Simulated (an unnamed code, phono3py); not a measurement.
# KI (Fm-3m): solver, mesh and scattering choices in phono3py, part 4 of 5

Aim: with force constants in hand, see how mesh, solver, isotopes and boundaries change the conductivity of KI.

Experimental results on record:
- thermal conductivity 2.6 W/m/K near room temperature (given in “Combining the AFLOW GIBBS and Elastic Libraries to efficiently and robustly screen thermo-mechanical properties of solids”, 2017, arXiv:1611.05714)
- thermal conductivity 2.6 W/m/K near room temperature (given in “Predicting the lattice thermal conductivity of solids by solving the Boltzmann transport equation: AFLOW - AAPL an automated, accurate and efficient framework”, 2017, arXiv:1611.05481)

phono3py 4.10.0; DFT LDA, scalar-relativistic, plane waves, PAW; phono3py on the unnamed code's force constants.

So far, κ at 300 K (W/m/K): step 2 (relaxation-time solution) 6.17; step 15 (solver LBTE) 6.89; step 16 (solver RTA with coherences (SMM19)) 6.22; step 17 (delta function Gaussian, sigma 0.01 THz) 6.45; step 18 (delta function Gaussian, sigma 1 THz) 3.88.

**19. Two-phonon phase space, third order supercell 3×3×3, supercell 6×6×6**

The two-phonon density of states counts the channels open to a mode, without matrix elements.

phono3py.yaml

```yaml
phono3py:
  version: "4.10.0"
  frequency_unit_conversion_factor: 15.633302
  symmetry_tolerance: 1.00000e-05

physical_unit:
  atomic_mass: "AMU"
  length: "angstrom"

space_group:
  type: "Fm-3m"
  number: 225
  Hall_symbol: "-F 4 2 3"

primitive_matrix:
- [  1.000000000000000,  0.000000000000000,  0.000000000000000 ]
- [  0.000000000000000,  1.000000000000000,  0.000000000000000 ]
- [  0.000000000000000,  0.000000000000000,  1.000000000000000 ]

supercell_matrix:
- [   3,   0,   0 ]
- [   0,   3,   0 ]
- [   0,   0,   3 ]

# [primitive_cell block left out]
unit_cell:
  lattice:
  - [     0.000000000000000,     3.408740235900000,     3.408740235900000 ] # a
  - [     3.408740235900000,     0.000000000000000,     3.408740235900000 ] # b
  - [     3.408740235900000,     3.408740235900000,     0.000000000000000 ] # c
  points:
  - symbol: K # 1
    coordinates: [  0.000000000000000,  0.000000000000000,  0.000000000000000 ]
    mass: 39.098300
    reduced_to: 1
  - symbol: I # 2
    coordinates: [  0.500000000000000,  0.500000000000000,  0.500000000000000 ]
    mass: 126.904470
    reduced_to: 2

# [supercell block left out]
phonon_supercell_matrix:
- [   6,   0,   0 ]
- [   0,   6,   0 ]
- [   0,   0,   6 ]

# [phonon_primitive_cell block left out]
# [phonon_supercell block left out]
nac:
  born_effective_charge:
  - # 1 (K)
    - [  1.105344423381858,  0.000000000000000,  0.000000000000000 ]
    - [  0.000000000000000,  1.105344423381858,  0.000000000000000 ]
    - [  0.000000000000000,  0.000000000000000,  1.105344423381858 ]
  - # 2 (I)
    - [ -1.105344423381858,  0.000000000000000,  0.000000000000000 ]
    - [  0.000000000000000, -1.105344423381858,  0.000000000000000 ]
    - [  0.000000000000000,  0.000000000000000, -1.105344423381858 ]
  dielectric_constant:
    - [  3.119588513636768,  0.000000000000000,  0.000000000000000 ]
    - [  0.000000000000000,  3.119588513636768,  0.000000000000000 ]
    - [  0.000000000000000,  0.000000000000000,  3.119588513636768 ]
  unit_conversion_factor: 14.399645
```

Run with:

```
phono3py phono3py.yaml --mesh 19 19 19 --jdos --gp 0 --num-freq-points 80
```

The program printed:

```text
[banner, memory and clock lines left out]
Rust backend (phonors) using rayon (16 threads).
Running in phono3py.load mode.
Spglib version 2.8.0
----------------------------- General settings -----------------------------
Run mode: jdos
HDF5 data compression filter: gzip
Crystal structure was read from "phono3py.yaml".
Supercell (dim): [3 3 3]
Phonon supercell (dim-fc2): [6 6 6]
Primitive matrix:
  [1. 0. 0.]
  [0. 1. 0.]
  [0. 0. 1.]
Spacegroup: Fm-3m (225)
Use -v option to watch primitive cell, unit cell, and supercell structures.
NAC parameters were read from "phono3py.yaml".
fc3 was read from "fc3.hdf5".
fc2 was read from "fc2.hdf5".
----------------------------- Force constants ------------------------------
Max drift of fc3: 0.00000000 (zzz) 0.00000000 (zzz) 0.00000000 (zzz)
Max drift of fc2: 0.00000000 (yy) 0.00000000 (yy)
--------------------------- Calculation settings ---------------------------
Non-analytical term correction (NAC): True
NAC unit conversion factor:  14.39964
BZ integration: Tetrahedron-method
Cutoff frequency: 0.01
Number of frequency sampling points: 80
Mesh sampling: [ 19 19 19 ]
Generating grid system ... [ 19 19 19 ]
  PRB 50, 13035(R) (1994), PRB 55, 10355 (1997)
  G-cutoff distance: 0.97, Number of G-points: 307, Lambda: 0.18
--------------------------------- Joint DOS ---------------------------------
Running harmonic phonon calculations...
======================= Grid point 0 (1/1) =======================
q-point: ( 0.00  0.00  0.00)
Number of triplets: 220
Frequency
  -0.000
  -0.000
  -0.000
   3.444
   3.444
   3.444
Tetrahedron method is used.
Calculations at 80 frequency points are divided into 8 batches.
1/8: [ 1  2  3  4  5  6  7  8  9 10]
2/8: [11 12 13 14 15 16 17 18 19 20]
3/8: [21 22 23 24 25 26 27 28 29 30]
4/8: [31 32 33 34 35 36 37 38 39 40]
5/8: [41 42 43 44 45 46 47 48 49 50]
6/8: [51 52 53 54 55 56 57 58 59 60]
7/8: [61 62 63 64 65 66 67 68 69 70]
8/8: [71 72 73 74 75 76 77 78 79 80]
JDOS is written into "jdos-m191919-g0.dat".
```

Wall time 2.8 s (16 threads of Arm Neoverse V2, shared host); peak memory 0.24 GiB.

The joint density of states at Gamma by frequency; read off at these points:

```csv
frequency (THz),absorption class (1/THz),decay class (1/THz)
0.00,0,0
0.22,18.8,0.00576
0.33,17.2,0.0135
0.56,9.94,0.0623
0.89,6.30,0.219
1.22,3.93,0.449
1.56,10.2,0.893
1.78,10.6,1.54
2.00,13.6,1.77
2.11,13.0,1.90
2.45,11.9,3.7
2.78,6.18,6.12
3.00,2.30,5.72
3.34,0.813,4.80
3.67,0.396,3.56
3.89,0.218,3.33
4.23,0,3.92
4.56,0,10.6
4.90,0,16.8
5.12,0,24.9
5.45,0,8.97
5.79,0,4.50
6.01,0,1.54
6.34,0,2.24
6.68,0,5.37
7.01,0,9.68
7.23,0,7.72
7.57,0,2.67
7.90,0,0.661
8.23,0,0.563
8.46,0,0.273
8.79,0,0
```

Distinct peaks of the joint density of states at Gamma (absorption class) stand at 0.22 and 2.00 THz; the one at 0.22 THz is strongest.

**20. Without the dipole term, third order supercell 3×3×3, supercell 6×6×6**

Dropping the dipole term tests how much its part of the interpolation matters for κ.

phono3py.yaml is that of step 19.

Run with:

```
phono3py phono3py.yaml --mesh 15 15 15 --br --isotope --nonac --ts 100 300
```

The program printed:

```text
Rust backend (phonors) using rayon (16 threads).
Running in phono3py.load mode.
Spglib version 2.8.0
----------------------------- General settings -----------------------------
Run mode: conductivity-RTA
HDF5 data compression filter: gzip
Crystal structure was read from "phono3py.yaml".
Supercell (dim): [3 3 3]
Phonon supercell (dim-fc2): [6 6 6]
Primitive matrix:
  [1. 0. 0.]
  [0. 1. 0.]
  [0. 0. 1.]
Spacegroup: Fm-3m (225)
Use -v option to watch primitive cell, unit cell, and supercell structures.
fc3 was read from "fc3.hdf5".
fc2 was read from "fc2.hdf5".
----------------------------- Force constants ------------------------------
Max drift of fc3: 0.00000000 (zzz) 0.00000000 (zzz) 0.00000000 (zzz)
Max drift of fc2: 0.00000000 (yy) 0.00000000 (yy)
--------------------------- Calculation settings ---------------------------
BZ integration: Tetrahedron-method
Temperature:  100.0  300.0
Cutoff frequency: 0.01
Mesh sampling: [ 15 15 15 ]
Generating grid system ... [ 15 15 15 ]
fc3-r2q-transformation over three atoms: True
--------------------------- Phonon calculations ----------------------------
Running harmonic phonon calculations...
-------------------- Lattice thermal conductivity (RTA) --------------------
Running heat capacity calculations...
Running velocity calculations...
Running isotope scattering calculations with tetrahedron method...
======================= Grid point 0 (1/120) =======================
q-point: ( 0.00  0.00  0.00)
Boundary mean free path (millimeter): 1000.000
Mass variance parameters: 1.64e-04 0.00e+00
Number of triplets: 120
Frequency     group velocity (x, y, z)     |gv|
  -0.000   (   0.000    0.000    0.000)    0.000
  -0.000   (   0.000    0.000    0.000)    0.000
  -0.000   (   0.000    0.000    0.000)    0.000
   3.444   (   0.000    0.000    0.000)    0.000
   3.444   (   0.000    0.000    0.000)    0.000
   3.444   (   0.000    0.000    0.000)    0.000
======================= Grid point 1 (2/120) =======================
q-point: ( 0.07  0.00  0.00)
Boundary mean free path (millimeter): 1000.000
Mass variance parameters: 1.64e-04 0.00e+00
Number of triplets: 344
Frequency     group velocity (x, y, z)     |gv|
   0.333   ( -11.189   11.189   11.189)   19.380
   0.333   ( -11.189   11.189   11.189)   19.380
   0.411   ( -13.850   13.850   13.850)   23.989
   3.435   (   0.617   -0.617   -0.617)    1.069
   3.435   (   0.617   -0.617   -0.617)    1.069
   3.706   ( -15.493   15.493   15.493)   26.835
[117 grid points left out]
======================= Grid point 802 (120/120) =======================
q-point: (-0.27  0.47  0.20)
Boundary mean free path (millimeter): 1000.000
Mass variance parameters: 1.64e-04 0.00e+00
Number of triplets: 904
Frequency     group velocity (x, y, z)     |gv|
   1.196   (  -8.031    6.161   -0.000)   10.122
   1.212   (   0.741   -6.089   -0.000)    6.134
   1.869   (  -0.289    4.155    0.000)    4.165
   3.350   (   1.470   -1.158    0.000)    1.871
   3.637   (  -0.287    1.810    0.000)    1.833
   3.651   (   0.424   -1.779   -0.000)    1.829
=================== End of collection of collisions ===================
----------- Thermal conductivity (W/m-k) with tetrahedron method -----------
#  T(K)        xx         yy         zz         yz         xz         xy
  100.0      19.645     19.645     19.645      0.000      0.000     -0.000
  300.0       6.152      6.152      6.152      0.000      0.000     -0.000

Thermal conductivity related properties were written into
"kappa-m151515.hdf5".
Summary of calculation was written in "phono3py.yaml".
```

Elapsed: 6.3 s, on 16 threads; peak memory 0.24 GiB.

This step gave:

| Item | Value |
| --- | --- |
| κ at 300 K | 6.152 W/m/K |
| κ xx, yy, zz at 300 K | 6.152, 6.152, 6.152 W/m/K |

W/m/K. Kappa, by row:

```
T (K)     xx     yy     zz  yz  xz  xy
  100  19.64  19.64  19.64   0   0   0
  300  6.152  6.152  6.152   0   0   0
```

κ at 300 K goes from 6.17 to 6.15 W/(m K). Only the interpolation between the solved wavevectors changes, and the fewer these are, the more it matters.

**21. A changed mass, third order supercell 3×3×3, supercell 6×6×6**

Changing one mass at fixed force constants separates the effect of mass from that of bonding.

phono3py.yaml is that of step 20.

Run with:

```
phono3py phono3py.yaml --mesh 15 15 15 --br --mass 78.197 126.904 --ts 100 300
```

The program printed:

```text
[banner, memory and clock lines left out]
Rust backend (phonors) using rayon (16 threads).
Running in phono3py.load mode.
Spglib version 2.8.0
----------------------------- General settings -----------------------------
Run mode: conductivity-RTA
HDF5 data compression filter: gzip
Crystal structure was read from "phono3py.yaml".
Supercell (dim): [3 3 3]
Phonon supercell (dim-fc2): [6 6 6]
Primitive matrix:
  [1. 0. 0.]
  [0. 1. 0.]
  [0. 0. 1.]
Spacegroup: Fm-3m (225)
Use -v option to watch primitive cell, unit cell, and supercell structures.
NAC parameters were read from "phono3py.yaml".
fc3 was read from "fc3.hdf5".
fc2 was read from "fc2.hdf5".
----------------------------- Force constants ------------------------------
Max drift of fc3: 0.00000000 (zzz) 0.00000000 (zzz) 0.00000000 (zzz)
Max drift of fc2: 0.00000000 (yy) 0.00000000 (yy)
--------------------------- Calculation settings ---------------------------
Non-analytical term correction (NAC): True
NAC unit conversion factor:  14.39964
BZ integration: Tetrahedron-method
Temperature:  100.0  300.0
Cutoff frequency: 0.01
Mesh sampling: [ 15 15 15 ]
Generating grid system ... [ 15 15 15 ]
fc3-r2q-transformation over three atoms: True
--------------------------- Phonon calculations ----------------------------
  PRB 50, 13035(R) (1994), PRB 55, 10355 (1997)
  G-cutoff distance: 0.97, Number of G-points: 307, Lambda: 0.18
Running harmonic phonon calculations...
-------------------- Lattice thermal conductivity (RTA) --------------------
Running heat capacity calculations...
Running velocity calculations...
======================= Grid point 0 (1/120) =======================
q-point: ( 0.00  0.00  0.00)
Boundary mean free path (millimeter): 1000.000
Number of triplets: 120
Frequency     group velocity (x, y, z)     |gv|
  -0.000   (   0.000    0.000    0.000)    0.000
  -0.000   (   0.000    0.000    0.000)    0.000
  -0.000   (   0.000    0.000    0.000)    0.000
   2.707   (   0.000    0.000    0.000)    0.000
   2.707   (   0.000    0.000    0.000)    0.000
   2.707   (   0.000    0.000    0.000)    0.000
======================= Grid point 1 (2/120) =======================
q-point: ( 0.07  0.00  0.00)
Boundary mean free path (millimeter): 1000.000
Number of triplets: 344
Frequency     group velocity (x, y, z)     |gv|
   0.297   ( -10.081   10.081   10.081)   17.462
   0.297   ( -10.081   10.081   10.081)   17.462
   0.372   ( -12.583   12.583   12.583)   21.794
   2.694   (   0.831   -0.831   -0.831)    1.439
   2.694   (   0.831   -0.831   -0.831)    1.439
   3.428   (   0.884   -0.884   -0.884)    1.532
[117 grid points left out]
======================= Grid point 802 (120/120) =======================
q-point: (-0.27  0.47  0.20)
Boundary mean free path (millimeter): 1000.000
Number of triplets: 904
Frequency     group velocity (x, y, z)     |gv|
   1.106   (  -6.999    5.646   -0.000)    8.992
   1.121   (   0.708   -5.092   -0.000)    5.141
   1.859   (  -0.557    6.820    0.000)    6.843
   2.379   (   0.016   -4.605   -0.000)    4.605
   2.809   (   1.848    0.842    0.000)    2.031
   2.826   (   0.174   -0.895   -0.000)    0.912
=================== End of collection of collisions ===================
----------- Thermal conductivity (W/m-k) with tetrahedron method -----------
#  T(K)        xx         yy         zz         yz         xz         xy
  100.0      10.092     10.092     10.092      0.000      0.000     -0.000
  300.0       3.272      3.272      3.272      0.000      0.000     -0.000

Thermal conductivity related properties were written into
"kappa-m151515.hdf5".
Summary of calculation was written in "phono3py.yaml".
```

Run time: 6.2 s. Hardware: 16 threads; peak memory 0.24 GiB.

This step gave:

| Property | Result |
| --- | --- |
| κ at 300 K | 3.272 W/m/K |
| κ xx, yy, zz at 300 K | 3.272, 3.272, 3.272 W/m/K |

W/m/K. Kappa, by row:

```csv
T (K),xx,yy,zz,yz,xz,xy
100,10.09,10.09,10.09,0,0,0
300,3.272,3.272,3.272,0,0,0
```

Without isotope scattering in either run, κ at 300 K goes from 6.18 to 3.27 W/(m K).

**22. Mass disorder, third order supercell 3×3×3, supercell 6×6×6**

A typed mass variance takes the place of the natural one on the sites of one element, as a model of more or less disorder.

phono3py.yaml is that of step 21.

Run with:

```
phono3py phono3py.yaml --mesh 15 15 15 --br --isotope --mv 0.000164 0.1 --ts 100 150 200 300 400 500
```

The program printed:

```text
[banner, memory and clock lines left out]
Rust backend (phonors) using rayon (16 threads).
Running in phono3py.load mode.
Spglib version 2.8.0
----------------------------- General settings -----------------------------
Run mode: conductivity-RTA
HDF5 data compression filter: gzip
Crystal structure was read from "phono3py.yaml".
Supercell (dim): [3 3 3]
Phonon supercell (dim-fc2): [6 6 6]
Primitive matrix:
  [1. 0. 0.]
  [0. 1. 0.]
  [0. 0. 1.]
Spacegroup: Fm-3m (225)
Use -v option to watch primitive cell, unit cell, and supercell structures.
NAC parameters were read from "phono3py.yaml".
fc3 was read from "fc3.hdf5".
fc2 was read from "fc2.hdf5".
----------------------------- Force constants ------------------------------
Max drift of fc3: 0.00000000 (zzz) 0.00000000 (zzz) 0.00000000 (zzz)
Max drift of fc2: 0.00000000 (yy) 0.00000000 (yy)
--------------------------- Calculation settings ---------------------------
Non-analytical term correction (NAC): True
NAC unit conversion factor:  14.39964
BZ integration: Tetrahedron-method
Temperature:  100.0  150.0  200.0  300.0  400.0 ... 500.0
Cutoff frequency: 0.01
Mesh sampling: [ 15 15 15 ]
Generating grid system ... [ 15 15 15 ]
fc3-r2q-transformation over three atoms: True
--------------------------- Phonon calculations ----------------------------
  PRB 50, 13035(R) (1994), PRB 55, 10355 (1997)
  G-cutoff distance: 0.97, Number of G-points: 307, Lambda: 0.18
Running harmonic phonon calculations...
-------------------- Lattice thermal conductivity (RTA) --------------------
Running heat capacity calculations...
Running velocity calculations...
Running isotope scattering calculations with tetrahedron method...
======================= Grid point 0 (1/120) =======================
q-point: ( 0.00  0.00  0.00)
Boundary mean free path (millimeter): 1000.000
Mass variance parameters: 1.64e-04 1.00e-01
Number of triplets: 120
Frequency     group velocity (x, y, z)     |gv|
  -0.000   (   0.000    0.000    0.000)    0.000
  -0.000   (   0.000    0.000    0.000)    0.000
  -0.000   (   0.000    0.000    0.000)    0.000
   3.444   (   0.000    0.000    0.000)    0.000
   3.444   (   0.000    0.000    0.000)    0.000
   3.444   (   0.000    0.000    0.000)    0.000
======================= Grid point 1 (2/120) =======================
q-point: ( 0.07  0.00  0.00)
Boundary mean free path (millimeter): 1000.000
Mass variance parameters: 1.64e-04 1.00e-01
Number of triplets: 344
Frequency     group velocity (x, y, z)     |gv|
   0.330   ( -11.166   11.166   11.166)   19.340
   0.330   ( -11.166   11.166   11.166)   19.340
   0.412   ( -13.901   13.901   13.901)   24.077
   3.432   (   0.776   -0.776   -0.776)    1.345
   3.432   (   0.776   -0.776   -0.776)    1.345
   4.371   (   0.522   -0.522   -0.522)    0.903
[117 grid points left out]
======================= Grid point 802 (120/120) =======================
q-point: (-0.27  0.47  0.20)
Boundary mean free path (millimeter): 1000.000
Mass variance parameters: 1.64e-04 1.00e-01
Number of triplets: 904
Frequency     group velocity (x, y, z)     |gv|
   1.210   (  -7.270    5.971   -0.000)    9.408
   1.226   (   0.750   -5.386   -0.000)    5.438
   1.866   (  -0.525    3.995    0.000)    4.029
   3.343   (   1.449   -1.336    0.000)    1.971
   3.638   (  -0.394    1.688    0.000)    1.734
   3.652   (   0.301   -1.714   -0.000)    1.740
=================== End of collection of collisions ===================
----------- Thermal conductivity (W/m-k) with tetrahedron method -----------
#  T(K)        xx         yy         zz         yz         xz         xy
  100.0       1.495      1.495      1.495      0.000     -0.000     -0.000
  150.0       1.256      1.256      1.256      0.000     -0.000     -0.000
  200.0       1.105      1.105      1.105      0.000     -0.000     -0.000
  300.0       0.920      0.920      0.920      0.000     -0.000     -0.000
  400.0       0.805      0.805      0.805      0.000     -0.000     -0.000
  500.0       0.725      0.725      0.725      0.000     -0.000     -0.000

Thermal conductivity related properties were written into
"kappa-m151515.hdf5".
Summary of calculation was written in "phono3py.yaml".
```

Run time: 6.5 s. Hardware: 16 threads; peak memory 0.24 GiB; 47 s of CPU time.

This step gave:

- κ at 300 K: 0.9196 W/m/K
- κ xx, yy, zz at 300 K: 0.9196, 0.9196, 0.9196 W/m/K

W/m/K. Kappa, by row:

```
T (K)      xx      yy      zz  yz  xz  xy
  100   1.495   1.495   1.495   0   0   0
  150   1.256   1.256   1.256   0   0   0
  200   1.105   1.105   1.105   0   0   0
  300  0.9196  0.9196  0.9196   0   0   0
  400  0.8049  0.8049  0.8049   0   0   0
  500  0.7248  0.7248  0.7248   0   0   0
```

κ at 300 K goes from 6.17 in the base run to 0.920 W/(m K).

(Part 4 of 5 ends here.)

[Logs are printed without paths, hosts, clocks, repeated set-up lines and the standing remarks that a program may print on its own settings, such as how far it seeks lower states.]

[Hosts, paths, dates, database ids (printed as entryN), source tags and the programs' standing remarks are cut or masked in the printed files.]

[A step with changed settings may run another functional than the one named; its input shows which.]

[Pressures of single members of a volume series are the stress at the run's cutoff; with an incomplete basis they can lie off −dE/dV of the same runs, and they are not shown converged.]
